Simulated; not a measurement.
# H_O in Al2O3 (R-3c), charge +1, part 2 of 2

Wanted: the geometry of H_O at charge +1 in Al2O3 (R-3c), and the states that it brings. We take a cell of 80 host atoms with 1 O taken out and 1 H put in.

Plane-wave PAW DFT, PBEsol; relaxation and single points of a defect supercell at fixed charge in a uniform background.

So far: Set-up; Relaxation, PBEsol.

## 3. Single point on the relaxed structure

Level of this step: plane-wave PAW DFT, PBEsol; single point of a charged defect supercell on the structure relaxed with PBEsol; PAW set soft_1.

The relaxed structure is kept and the sampling changed to a 2×2×2 shifted mesh. This run also reports how far each state near the gap is spread.

The sampling is now a 2×2×2 shifted mesh.

Contents of qp1.point/input.yaml:

```yaml
crystal:
  checkpoint: "../qp1.relax.run"
  host: checkpoint
total_charge: 1
basis:
  ecutwfc: 420
  xc_grid: 2
hamiltonian:
  xc: pbesol
  pseudopotentials: { kind: paw, paw: { folder: soft_1 }, xc_functional: pbe }
kpoints:
  mp_grid: { grid: [2, 2, 2], shift: [0.5, 0.5, 0.5] }
scf:
  occupations: { method: fermi_dirac, width: 0.01 }
  max_iter: 100
output:
  forces: true
  eigenvalues: true
  charged_corrections:
    epsilon: [3.29, 3.29, 3.26]
    static_epsilon: [9.66, 9.66, 11.75]
    defect_position: [0.625, 0.277916, 0.472084]
  eigenstates: { localisation: true }
  populations: true
  band_densities: [{ bands: [v1, v1] }, { bands: [c1, c1] }]
  write_density: true
  write_potential: true
  volumetric_format: npy
checkpoint:
  read: "../qp1.relax.run"
  write: "../qp1.point.run"
  compress: false
  write_wavefunctions: false
  write_every: 100000
```

The run is started by

```console
dft run input.yaml --threads 4 --pin off --max-ram 7536MiB --backend cpu --events-out ev --progress --plain --runs-dir out
```

Numbers of over 12 decimals in the logs are rounded to 6 here.

The program printed:

```text
[...]
crystal.checkpoint: the structure is that of <dir>, a `relax` run, at its step 5: its result, under pbesol at a charge of 1 e; 80 atoms read, 0 with a starting moment; crystal.structure_sha256 for this input is
[...]
Crystal: 80 atoms, lattice volume = 684.717 Å³
Basis set: ecut = 420 eV, 13355 PW (Γ), exchange–correlation on 144×144×144 points (8 copies of the dense FFT grid, shifted against one another)
Bands: 269, of which v1, the nominal top of the filled ones, is band 189 counted from 1 (188 counted from 0)
Symmetry: 1 space group operations
[...]
k-points: 4 of 8 (time reversal used)
[...]
iter 1 solved again at ethr=2.28e-7 eV; its pass at ethr=3.10e-3 eV (dr2=8.62e-4 eV) is discarded
[...]
SCF iter   6: F=-43293.688717 eV  HF=-43293.688717 eV  |F-HF|=2.87e-9  |Δ(HF+E_count)|=   2.13e-8  Δρ=1.64e-6  dr2=1.69e-8  ethr=2.65e-11  ⟨swp⟩=15.8  Hψ=6991  notcnv=0
SCF 1 converged in 6 iterations: F = -43293.688717 eV  dr2 = 1.69e-8
[...]
SCF converged after 6 iterations
Free energy (F): -43293.688717 eV
[...]
Internal energy: -43293.688717 eV  (E = F + TS)
E sigma→0 (E₀):  -43293.688717 eV
Fermi energy:    10.533763 eV
[...]
--- Forces (eV/Å), atoms counted from 1 ---
  atom   1  Al    -0.00325892     0.00121799     0.00654703
  atom   2  Al     0.01115349     0.00288735     0.01428303
  [... 13 atoms left out ...]
  atom  16  O     -0.00498644    -0.01271762    -0.00943370
  [... 1 atom left out ...]
  atom  18  O     -0.00336335     0.00926381     0.00691696
  [... 22 atoms left out ...]
  atom  41  Al    -0.00799225    -0.00829712    -0.01472230
  [... 3 atoms left out ...]
  atom  45  O      0.00605718     0.00203521    -0.00193505
  [... 3 atoms left out ...]
  atom  49  H     -0.00560681     0.00889652     0.00055727
  [... 3 atoms left out ...]
  atom  53  Al    -0.00327005     0.00044107     0.01606765
  atom  54  Al     0.00142644     0.00302832    -0.01581844
  [... 3 atoms left out ...]
  atom  58  O     -0.00592050     0.00767487    -0.00635462
  [... 21 atoms left out ...]
  atom  80  O      0.01257667    -0.00122959     0.00885252
  max |Σ_I F_I| component: 7.11e-6 eV/Å
[...]
F Makov-Payne    = n/a  (the rows are of the electrons' constant alone; dft place-levels tells what screens the charge)
[...]
--- Band table (eV) ---
[...]
[... further k-points left out ...]
--- Löwdin populations: 80 sites ---
  site symbol       q [e]
     0     Al      1.7341
     1     Al      1.7874
  [... 13 atoms left out ...]
    15      O      6.7620
  [... 1 atom left out ...]
    17      O      6.7602
  [... 22 atoms left out ...]
    40     Al      1.7874
  [... 3 atoms left out ...]
    44      O      6.7700
  [... 3 atoms left out ...]
    48      H      1.2149
  [... 3 atoms left out ...]
    52     Al      1.7478
    53     Al      1.7477
  [... 3 atoms left out ...]
    57      O      6.7602
  [... 21 atoms left out ...]
    79      O      6.7620
  spilling = 0.007836 (of n_electrons = 378.000000)
--- Band densities, each state counted as filled ---
  window                                       electrons  max residual (eV)  cut levels
  bands: [v1, v1]                               2.000000             1.4e-9           0
  bands: [c1, c1]                               2.000000             1.1e-4           0
```

The job ended after 67 s (4 threads of Arm Neoverse V1, shared host; peak memory 3.5 GiB).

In the SCF lines HF is the Harris–Foulkes energy and dr2 the Hartree energy of the density residual, in eV; the loop may stop once dr2 is under the threshold and the program's other checks hold. Hψ counts applications of the Hamiltonian.

Under PBEsol at a 2×2×2 shifted mesh the largest force component on this structure is 0.02 eV/Å.

From eigenstates.tsv, first k-point; energies on the run's zero. The participation number counts the atoms that a state is spread over, of 80; bands count from 0.

| spin | band | energy (eV) | occupation | participation | largest share on | share |
| --- | --- | --- | --- | --- | --- | --- |
| both | 183 | 7.145 | 2.00 | 33.4 | O27 | 0.07 |
| both | 184 | 7.172 | 2.00 | 45.4 | O67 | 0.04 |
| both | 185 | 7.182 | 2.00 | 39.2 | O19 | 0.05 |
| both | 186 | 7.215 | 2.00 | 35.2 | O38 | 0.06 |
| both | 187 | 7.338 | 2.00 | 43.7 | O66 | 0.04 |
| both | 188 | 7.342 | 2.00 | 47.0 | O70 | 0.03 |
| both | 189 | 13.719 | 0.00 | 38.8 | H49 | 0.10 |
| both | 190 | 14.076 | 0.00 | 17.1 | H49 | 0.18 |
| both | 191 | 14.494 | 0.00 | 9.8 | H49 | 0.25 |
| both | 192 | 14.966 | 0.00 | 20.5 | H49 | 0.17 |
| both | 193 | 15.543 | 0.00 | 50.0 | H49 | 0.08 |

Under PBEsol at the first k-point of a 2×2×2 shifted mesh, the highest filled state is spread over 47 of 80 atoms, and the lowest empty one, 6.38 eV above it, is spread over 39 of 80 atoms.

Löwdin populations of the atoms near the centre, and their excess over far atoms of the same element, which can also hold differences between inequivalent host sites (the log counts sites from 0):

| atom | distance from the centre (Å) | electrons | excess |
| --- | --- | --- | --- |
| H49 | 0.11 | 1.215 | - |
| Al41 | 1.97 | 1.787 | 0.050 |
| Al2 | 1.97 | 1.787 | 0.050 |
| Al53 | 2.07 | 1.748 | 0.011 |
| Al54 | 2.08 | 1.748 | 0.011 |
| O80 | 2.46 | 6.762 | -0.007 |
| O16 | 2.46 | 6.762 | -0.007 |
| O18 | 2.59 | 6.760 | -0.008 |

Smooth density of the highest filled band in the ac plane at fractional y = 0.278, through the centre, with atoms of Al and O and H within 0.45 Å of it.

Ten steps, logarithmic in the rise over the least value, from '_' (0.00 × 1e-2 Å⁻³) to '@' (4.41 × 1e-2 Å⁻³), each cell a mean:
```
__..++@@@@==..__..--##%%**--..__::##@@##::__..--**%%##==::
____::**%%**--..__::--====::____..==%%%%++--..::==++++==..
____..--++++==::..__..::....______::==**++--::__..::--::__
::::::....::::..____________..........::--::..__________..
::====::..______________....::::----....________..........
..--++==--..________..........::--==--..________..........
__..==++==::__________....______::====::__________......__
____::----::____________________..::--::..________________
______........::::::..____________......__..::--::________
..----::..__..::==++++::______........____::==++++--..____
::++****--..__::==##%%**--__..::------..__..--**%%##==..__
..==%%@@**::____::++%%##++....::==++++--::__..==%%%%**--..
__..++@@@@==..__..--++**++::__::==**##**==::..::++**++--..
____--##@@##==....::--====::____::==****==--....--====::__
____..--++**++--..__..::..________::--==----::__..::::..__
........::----::..__________________............__________
::----::..__..____..............::::..________....______..
..::==--::________..............--==--..________......__..
__..--==--..________......______::====::________........__
____..----..______________________::--::..__________....__
______..........::::..________________....::----::..______
..::::..______::==++==::______::::::..____::==****==::____
..==++++--..__::++##%%**--....--++**==..__..==##@@%%++::__
__--##%%**::____--##@@@@**::..::**%%%%--____..++@@@@##==..
```
Columns run along a (10.3 Å), rows up along c (10.3 Å). Atoms in or near the plane, at fractional coordinates: Al at (0.32, 0.32), O at (0.38, 0.03), O at (0.12, 0.47), Al at (0.32, 0.82), O at (0.38, 0.53), O at (0.13, 0.97), Al at (0.83, 0.32), O at (0.87, 0.03), H at (0.62, 0.46), Al at (0.82, 0.82), O at (0.87, 0.53), O at (0.62, 0.97).

Smooth density of the lowest empty band in the ac plane at fractional y = 0.278, through the centre, with atoms of Al and O and H within 0.45 Å of it.

Values in Å⁻³, 13 rows by 16 columns, each cell a mean:
```
0.00 0.00 0.01 0.00 0.00 0.00 0.00 0.00 0.00 0.00 0.01 0.00 0.00 0.00 0.00 0.00
0.00 0.00 0.00 0.00 0.00 0.00 0.00 0.00 0.00 0.00 0.00 0.00 0.00 0.00 0.00 0.00
0.00 0.00 0.00 0.00 0.00 0.00 0.00 0.00 0.00 0.00 0.00 0.00 0.00 0.00 0.00 0.00
0.00 0.00 0.00 0.00 0.00 0.00 0.00 0.00 0.00 0.00 0.00 0.00 0.00 0.00 0.00 0.00
0.00 0.00 0.00 0.00 0.00 0.00 0.01 0.02 0.01 0.00 0.01 0.00 0.00 0.00 0.00 0.00
0.00 0.00 0.00 0.01 0.00 0.02 0.02 0.06 0.06 0.01 0.04 0.03 0.00 0.01 0.01 0.01
0.00 0.02 0.02 0.00 0.01 0.02 0.04 0.05 0.13 0.05 0.04 0.11 0.04 0.04 0.01 0.01
0.00 0.00 0.01 0.00 0.00 0.00 0.00 0.01 0.05 0.05 0.02 0.14 0.17 0.03 0.00 0.00
0.00 0.00 0.00 0.00 0.00 0.00 0.00 0.00 0.00 0.01 0.00 0.04 0.11 0.04 0.01 0.00
0.00 0.00 0.00 0.00 0.00 0.00 0.00 0.00 0.00 0.00 0.00 0.00 0.02 0.02 0.00 0.00
0.00 0.00 0.00 0.00 0.00 0.00 0.00 0.00 0.00 0.00 0.00 0.00 0.00 0.00 0.00 0.00
0.00 0.00 0.00 0.00 0.00 0.00 0.00 0.00 0.00 0.00 0.00 0.00 0.00 0.00 0.00 0.00
0.00 0.00 0.00 0.00 0.00 0.00 0.00 0.00 0.00 0.00 0.00 0.00 0.00 0.00 0.00 0.00
```
Columns run along a (10.3 Å), rows up along c (10.3 Å). Atoms in or near the plane, at fractional coordinates: Al at (0.32, 0.32), O at (0.38, 0.03), O at (0.12, 0.47), Al at (0.32, 0.82), O at (0.38, 0.53), O at (0.13, 0.97), Al at (0.83, 0.32), O at (0.87, 0.03), H at (0.62, 0.46), Al at (0.82, 0.82), O at (0.87, 0.53), O at (0.62, 0.97).

Electrostatic potential energy in the ac plane at fractional y = 0.278, through the centre, with atoms of Al and O and H within 0.45 Å of it. With pseudopotentials it is smooth inside the atoms' cores, unlike the true potential.

Ten even steps from '0' (-25 eV) to '9' (13 eV), each cell a mean:
```
87200278872158885000588852378
88720066557788888510365567788
99997675555689999986765555789
99999997577568999999985686579
99999998656557889999997566568
87799999875557887899999865568
87678999998778887678999998788
98656799999999987656899999999
98755679999999998755789999999
99876678989999999876788899999
97567788734789999988888436889
85002788820268888668888501588
87200278873158888405888841378
88730166557788889855876567788
99997675555689999999875455789
99999986577568999999986576578
88999998656557889999998556558
87789999875557887899999865457
88778999998778887678999998778
98656799999999987556899999999
98755679999999998655689999999
99876578999999999865689899999
98567778744788986577788535889
85002788820278882005888500488
```
Columns run along a (10.3 Å; values clipped at the 3rd and 97th percentile), rows up along c (10.3 Å). Atoms in or near the plane, at fractional coordinates: Al at (0.32, 0.32), O at (0.38, 0.03), O at (0.12, 0.47), Al at (0.32, 0.82), O at (0.38, 0.53), O at (0.13, 0.97), Al at (0.83, 0.32), O at (0.87, 0.03), H at (0.62, 0.46), Al at (0.82, 0.82), O at (0.87, 0.53), O at (0.62, 0.97).

From the caveats of place-levels on the PBEsol run of this state at a 2×2×2 shifted mesh, each cut to its opening words:

- charge +1: it parts from the run at its places by a charge that spreads by about 2.1 Å along one vector (1.4 Å or more is wide), by its potential at epsilon [3.29, 3.29, [...]

## 4. What came out

```
charge                                                                 : +1
total moment                                                           : none, the run has no spin polarisation
energy gained in the first finished relaxation of this state as set up : 2.90 eV, from the randomly displaced start
largest displacement from the ideal sites                              : 0.11 Å
neighbours of H49                                                      : Al 1.92, Al 1.92, Al 2.16, Al 2.16, O 2.56, O 2.56, O 2.62, O 2.62 Å
move of H49 off its site                                               : 0.10 Å
highest filled state at the first k-point                              : spread over 47 of 80 atoms
lowest empty state at the first k-point                                : 6.38 eV above it, spread over 39 of 80 atoms
```

**Reading.** At charge +1 the cell relaxes by 2.90 eV from its start (a figure that depends in part on that start) in its first finished relaxation; after the last one (PBEsol) atoms stand up to 0.11 Å from the ideal sites; at the first k-point the highest filled state is spread over 47 of 80 atoms and the lowest empty one lies 6.38 eV above it. place-levels (PBEsol) holds charge +1 at 0 μB, and puts (+2/+1) at 0.00 eV (with band filling) and (+1/0) at 5.76 eV above the valence top, with a gap of 6.04 eV. The energy fell by 2.896 eV from the randomly displaced start; against the sites as typed, Al41 ends farthest off, by 0.11 Å, once the mean shift is taken out. Against a neutral run at the same places, place-levels reads the difference in charge as wide (2.09 Å where it is widest against the cell, wide from 1.36 Å); the carrier so read can be that of either run. Keep in mind: PBEsol makes the gap too small and tends to spread out bound carriers.

[Logs are printed without paths, hosts, clocks, repeated set-up lines and the standing remarks that a program may print on its own settings, such as how far it seeks lower states.]

[Hosts, paths, dates, database ids (printed as entryN), source tags and the programs' standing remarks are cut or masked in the printed files.]

[A defect's name tells the site on which it was built; relaxed atoms can leave that site.]

[For some hosts the program warned that the k-mesh of the response run may be too coarse for force constants and the static dielectric constant; such warnings are not shown here.]
